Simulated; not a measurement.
## SiS2 (model structure): second-harmonic generation and kin

Aim: the second-order susceptibility of SiS2 (model structure), which has no centre of inversion. The cell was made here by substitution or stacking, whether or not such a phase is known.

Main program and level: unnamed code; DFT, PBE, plane-wave PAW, default files, scalar-relativistic, independent-particle optical response without local fields.

## (1) The starting structure

The cell holds 3 atoms: 2 S and 1 Si. Its edges and angles: a = 3.402 Å, b = 3.402 Å, c = 29.282 Å, α = 90.0°, β = 90.0°, γ = 90.0°. All Ge replaced by Si in a single layer of GeS2. Vacuum lies along c. The height across the vacuum is the one that the program set for its solve, not the one typed.

## (2) Relaxation

Spectra hang on bond lengths, so the cell is first brought to its minimum.

This step: DFT, PBE, plane-wave PAW, default files, scalar-relativistic, relaxation.

Input file input.yaml:

```yaml
crystal:
  lattice:
    - [3.40175097, 0.0, 0.0]
    - [0.0, 3.40175097, 0.0]
    - [0.0, 0.0, 18.80997154]
  atoms:
    - { symbol: S, position: [0.0, 0.0, 0.57286028] }
    - { symbol: S, position: [0.5, 0.5, 0.42713972] }
    - { symbol: Si, position: [0.0, 0.5, 0.5] }
  periodic: [true, true, false]
kpoints:
  mp_grid: { grid: [8, 8, 1] }
scf:
  occupations: { method: fermi_dirac, width: 0.05 }
hamiltonian:
  xc: pbe
  pseudopotentials: { kind: paw }
output:
  forces: true
  stress: true
relax:
  f_tol: 0.02
  max_steps: 50
  cell: {}
```

The run is started by

```console
dft run input.yaml --threads 4 --pin off --max-ram 8192MiB --backend cpu --events-out ev --progress --plain --runs-dir out
```

Numbers of over 12 decimals in the logs are rounded to 6 here.

The program printed:

```text
[...]
--- Relaxed structure (4 steps of the walk, 4 accepted, 1 SCFs on fresh bases) ---
  F+E_penalty+E_count = -2441.67707306 eV   max|allowed force component| = 3.461e-4 eV/Å   (the final SCF, on the basis selected at the relaxed cell)
  cell:  # Å, volume = 335.3383 Å³
    - [3.384085, 0, 0]
    - [0, 3.384085, 0.0]
    - [0, 0.0, 29.281999]
  atoms:
    - { symbol: S, position: [0, 0, 0.367400] }
    - { symbol: S, position: [0.5, 0.5, 0.274973] }
    - { symbol: Si, position: [0, 0.5, 0.321187] }
[key lines of the parts left out:]
SCF converged after 6 iterations
Free energy (F): -2441.677073 eV
Fermi energy:    -4.741378 eV
P = ½ c Tr σ = 0.0006 N/m
```

The job ended after 7.6 s (4 threads of Intel Xeon Platinum 8259CL at 2.50GHz (Skylake/Cascade Lake), shared host; peak memory 0.57 GiB; 28 s of CPU time).

With the open boundary the program solves in a cell lengthened to 29.3 Å along the normal; volumes below are of that cell.

The steps of the relaxation:

| step | energy less that of the first step (eV) | largest force component (eV/Å) | volume (Å³) |
| --- | --- | --- | --- |
| 1 | 0.0000 | 0.3235 | 338.85 |
| 2 | -0.0076 | 0.0429 | 338.22 |
| 3 | -0.0088 | 0.0056 | 335.90 |
| 4 | -0.0089 | 0.0003 | 335.34 |
| 5* | -0.0088 | 0.0003 | 335.34 |

Relaxation steps marked * repeat the geometry before them on a plane-wave basis chosen anew for their cell, so energy and pressure can jump there.

The run keeps the 8 symmetry operations that it works with, so distortions that break them were not tested.

```
cell as run  before  after  change
      a (Å)   3.402  3.384  -0.5 %
      b (Å)   3.402  3.384  -0.5 %
```

The atoms that moved most (Å, along periodic axes as changes of fractional coordinates times the final cell, across vacuum about the mean position):

```csv
atom,dx,dy,dz,length
S1,0.000,0.000,-0.017,0.017
S2,0.000,0.000,0.017,0.017
```

Final coordinates:

```cif
data_structure
_symmetry_space_group_name_H-M 'P 1'
_symmetry_Int_Tables_number 1
_cell_length_a 3.3841
_cell_length_b 3.3841
_cell_length_c 29.2820
_cell_angle_alpha 90.000
_cell_angle_beta 90.000
_cell_angle_gamma 90.000
_cell_volume 335.34
loop_
_atom_site_label
_atom_site_type_symbol
_atom_site_fract_x
_atom_site_fract_y
_atom_site_fract_z
_atom_site_occupancy
S1 S 0.00000 0.00000 0.36740 1
S2 S 0.50000 0.50000 0.27497 1
Si3 Si 0.00000 0.50000 0.32119 1
```

The relaxation ends with a largest force component of 3.5e-4 eV/Å.

## (3) Ground state and bands

The self-consistent density comes first; it also tells whether there is a gap, which decides the occupations and the need for a Drude term.

This step: DFT, PBE, plane-wave PAW, default files, scalar-relativistic, ground state.

Input file input.yaml:

```yaml
crystal:
  lattice:
    - [3.3840845497, 0.0, 0.0]
    - [0.0, 3.3840845497, 0.0]
    - [0.0, 0.0, 17.71]
  atoms:
    - { symbol: S, position: [0.0, 0.0, 0.5764100532] }
    - { symbol: S, position: [0.5, 0.5, 0.4235899468] }
    - { symbol: Si, position: [0.0, 0.5, 0.5] }
kpoints:
  mp_grid: { grid: [8, 8, 1] }
  band_path:
    path: [[0.5, 0.5, 0.0], [0.0, 0.0, 0.0], [0.0, 0.5, 0.0], [0.5, 0.5, 0.0]]
    npoints: 20
scf:
  occupations: { method: fermi_dirac, width: 0.05 }
  n_extra_bands: 7
hamiltonian:
  xc: pbe
  pseudopotentials: { kind: paw }
output:
  forces: true
  stress: true
  populations: true
  write_bands: true
  write_density: true
  write_potential: true
  elf: true
  volumetric_format: npy
```

The program printed:

```text
[...]
Crystal: 3 atoms, lattice volume = 202.815 Å³
Basis set: ecut = 420 eV, 3963 PW (Γ), exchange–correlation on 48×48×240 points (8 copies of the dense FFT grid, shifted against one another)
Bands: 15, of which v1, the nominal top of the filled ones, is band 8 counted from 1 (7 counted from 0)
[...]
k-points: 15 of 64
[...]
SCF 1 converged in 7 iterations: F = -2441.677075 eV  dr2 = 5.44e-8
[...]
SCF converged after 7 iterations
Free energy (F): -2441.677075 eV
[...]
Fermi energy:    -1.407963 eV
[...]
```

Wall time 3 s (4 threads); peak memory 0.5 GiB; 11 s of CPU time.

This step gave:

```
free energy                  : -2441.6771 eV
Fermi energy                 : -1.408 eV
gap by band count            : 1.694 eV
electrons                    : 16
symmetry operations          : 8
gap on the path              : 1.694 eV
least direct gap on the path : 2.221 eV
```

There is a gap, 1.69 eV on the path.

## (4) Spectrum

The spectrum is a sum over vertical transitions between filled and empty bands at the fixed density, so many empty bands are needed.

This step: DFT, PBE, plane-wave PAW, default files, scalar-relativistic, independent-particle optical response without local fields.

input.yaml, the sections that differ from step 3:

```yaml
kpoints:
  mp_grid: { grid: [8, 8, 1] }
scf:
  occupations: { method: fixed }
output:
  optics:
    e_range: [0, 12]
    de: 0.05
    sigma: 0.1
    nscf_kmesh: { grid: [14, 14, 1] }
    bands: { spectra_wanted_up_to: 12 }
# crystal, hamiltonian: as in step 3
```

The program printed:

```text
[...]
Crystal: 3 atoms, lattice volume = 202.815 Å³
Basis set: ecut = 420 eV, 3963 PW (Γ)
Bands: 12, of which v1, the nominal top of the filled ones, is band 8 counted from 1 (7 counted from 0)
Symmetry: 8 space group operations
[...]
k-points: 15 of 64
[...]
SCF iter   1: F=—  HF=-2441.678479 eV  |F-HF|=—  |Δ(HF+E_count)|=         —  Δρ=1.21e-3  dr2=5.59e-3  ethr=1.77e-3  ⟨swp⟩=5.5  Hψ=1199  notcnv=0  defer=25
[...]
SCF iter  10: F=-2441.677206 eV  HF=-2441.677206 eV  |F-HF|=9.09e-12  |Δ(HF+E_count)|=  3.37e-11  Δρ=1.06e-8  dr2=3.45e-13  ethr=1.00e-12  ⟨swp⟩=6.9  Hψ=1127  notcnv=0
SCF 1 converged in 10 iterations: F = -2441.677206 eV  dr2 = 3.45e-13
[...]
NSCF: frozen V_eff on 36 k-points
[...]
output.optics: what the bands over the 37 summed would add to eps1, eps2 and the energy-loss function is held between a lower and an upper bound (9 Lanczos steps). eps1, eps2 and their loss function (loss_summed_bands) are given on every row as the summed bands alone make them. Along an axis, on a row where the two bounds hold the loss function to about 1 % of the greater of itself and 0.5 % of |1/eps|, its cell (loss_completed) is given, with the completed eps1 and eps2 that it is formed of (a cell that is left empty reads nan in the table and null in the record). The two bounds hold it so along every axis on all 241 rows up to 12.000 eV. [rest of the remark cut]
SCF converged after 10 iterations
Free energy (F): -2441.677206 eV
[...]
Internal energy: -2441.677206 eV  (E = F + TS)
E sigma→0 (E₀):  -2441.677206 eV
Fermi energy:    -2.279287 eV
[...]
--- Band table (eV; the first three rows and the last of 15) ---
  k-point 0: bands = [... 4 lower, -5.7055, -4.6736, -2.8061, -2.8061, -0.5851, -0.0869, 2.5448, 3.0285]
  k-point 1: bands = [... 4 lower, -5.6367, -4.6567, -3.2893, -2.7385, -0.2946, 0.8479, 2.8050, 2.8953]
  k-point 2: bands = [... 4 lower, -5.4609, -5.0764, -3.8726, -2.5638, -0.0385, 1.9271, 2.9228, 3.4056]
  k-point 14: bands = [... 4 lower, -5.7111, -5.6116, -5.6116, -4.1479, 0.3954, 0.5797, 0.5797, 4.0014]
```

Elapsed: 12 s, on 4 threads; peak memory 0.79 GiB; 45 s of CPU time.

Reading the cycles: dr2 is the Hartree energy of the density residual (eV), the measure of convergence; HF is the Harris–Foulkes estimate of the energy, which meets the free energy F at convergence.

Read-outs, printed or worked out from the files:

| Property | Result |
| --- | --- |
| static polarisability along x | 2.242 Å |
| onset (0.5 % absorbance, or the direct gap if higher) | 3.984 eV |
| strongest absorbance peak | 5.405 eV |
| peak absorbance | 29.57 % |
| least direct gap on the mesh | 2.221 eV |
| bands summed | 37 |
| spectra valid up to | 16.65 eV |
| program's estimate of the k-sum error in Im epsilon | 0.05 % |
| electrons in the f-sum | 13.01 |

The absorbance of the free sheet, E ∥ x or y has structure finer than the step of the table below, so its rows give means over 0.5 eV, whole bins alone (the curve runs from 0 to 12 eV). Peaks (eV: height): 5.40: 29.6, 8.10: 19.1.

The absorbance of the free sheet, E ∥ x or y by photon energy; means over each step:

photon energy (eV), absorbance of the free sheet, E ∥ x or y (%) and a bar:
```
      1.5        0.0 
      2.0        0.0 
      2.5        0.2 
      3.0        0.2 
      3.5        0.1 
      4.0        0.9 #
      4.5        1.7 ##
      5.0       11.0 ##############
      5.5       23.5 ##############################
      6.0       16.0 ####################
      6.5       11.1 ##############
      7.0        8.7 ###########
      7.5       11.9 ###############
      8.0       15.8 ####################
      8.5       14.1 ##################
      9.0       13.4 #################
      9.5       12.6 ################
     10.0        8.8 ###########
     10.5        7.8 ##########
     11.0        8.6 ###########
     11.5        6.3 ########
```

## (5) Second-order susceptibility

The static χ(2) follows from first-order wave functions by the 2n+1 theorem, local fields included.

This step: DFT, PBE, plane-wave PAW, default files, scalar-relativistic, static second-order response by perturbation theory.

input.yaml, the sections that differ from step 4:

```yaml
crystal:
  lattice:
    - [3.3840845497, 0.0, 0.0]
    - [0.0, 3.3840845497, 0.0]
    - [0.0, 0.0, 17.71]
  atoms:
    - { symbol: S, position: [0.0, 0.0, 0.5764100532] }
    - { symbol: S, position: [0.5, 0.5, 0.4235899468] }
    - { symbol: Si, position: [0.0, 0.5, 0.5] }
  periodic: [true, true, false]
dielectric:
  raman: true
# kpoints, scf, hamiltonian: as in step 4
# output: removed
```

The program printed:

```text
[...]
Crystal: 3 atoms, lattice volume = 334.547 Å³
Basis set: ecut = 420 eV, 6521 PW (Γ), exchange–correlation on 48×48×400 points (8 copies of the dense FFT grid, shifted against one another)
Bands: 12, of which v1, the nominal top of the filled ones, is band 8 counted from 1 (7 counted from 0)
[...]
k-points: 34 of 64 (irreducible under 1 space group operation, time reversal used)
[...]
SCF 1 converged in 9 iterations: F = -2441.677074 eV  dr2 = 4.63e-12
[...]
DFPT response loops at Γ: preconditioner auto → none (the input reference at scf.mixing.eps_inf says where Resta's filter doesn't serve); β = 0.50; Broyden in place of MSR1
[...]
Bands: 9, of which v1, the nominal top of the filled ones, is band 8 counted from 1 (7 counted from 0)
k-points: 49 of 392 (irreducible under 4 space group operations, time reversal used)
[...]
SCF 1 converged in 5 iterations: F = -2441.676332 eV  dr2 = 6.79e-11
[...]
SCF converged after 9 iterations
Free energy (F): -2441.677074 eV
[...]
Fermi energy:    -5.612897 eV
[...]
ε∞ (high-frequency dielectric tensor):
[...]
α∞ (the layer's polarisability for a field applied outside it; Å, Gaussian; ε∞ is over the cell's 29.213 Å):
[...]
solved inside a basis spanned on kpoints, on 14×14×2 k-points: ε∞ is read to err by 3.9e-3, Z* by 1.4e-2 e (field_mesh: kpoints solves on kpoints); Z* is corrected for what the basis lacks
[...]
```

The job ended after 1.9 min (4 threads; peak memory 1.9 GiB; 7.2 min of CPU time).

This step gave:

- largest chi(2) component at low energy: 1.115 nm pm/V

Static second-order susceptibility; symmetry ties some of these components together, cell value times cell height. Chi2, by row:

```
component  χ(2) (nm·pm/V)
      xxz           -1.12
      yyz            1.12
```

## (6) Outcome

* gap on the path: 1.69 eV
* least direct gap on the path: 2.22 eV
* static polarisability along x: 2.24 Å
* onset (0.5 % absorbance, or the direct gap if higher): 3.98 eV
* strongest absorbance peak: 5.40 eV
* peak absorbance: 29.6 %
* largest chi(2) component at low energy (second-order susceptibility): 1.12 nm pm/V

In words: The largest component at low energy is 1.12 nm pm/V. In the base spectrum excitons and phonon-assisted transitions are missing, and so are local fields; PBE gaps are as a rule too small, which pulls the onset down and the polarisability up. In the base run ε includes the program's bounded estimate of what the bands above those summed add. In the base run the cell is 17.7 Å high, and the in-plane polarisability is (ε − 1) times that height over 4π; a run in another cell uses its own height.

[Logs are printed without paths, hosts, clocks, repeated set-up lines and the standing remarks that a program may print on its own settings, such as how far it seeks lower states.]

[Hosts, paths, dates, database ids (printed as entryN), source tags and the programs' standing remarks are cut or masked in the printed files.]
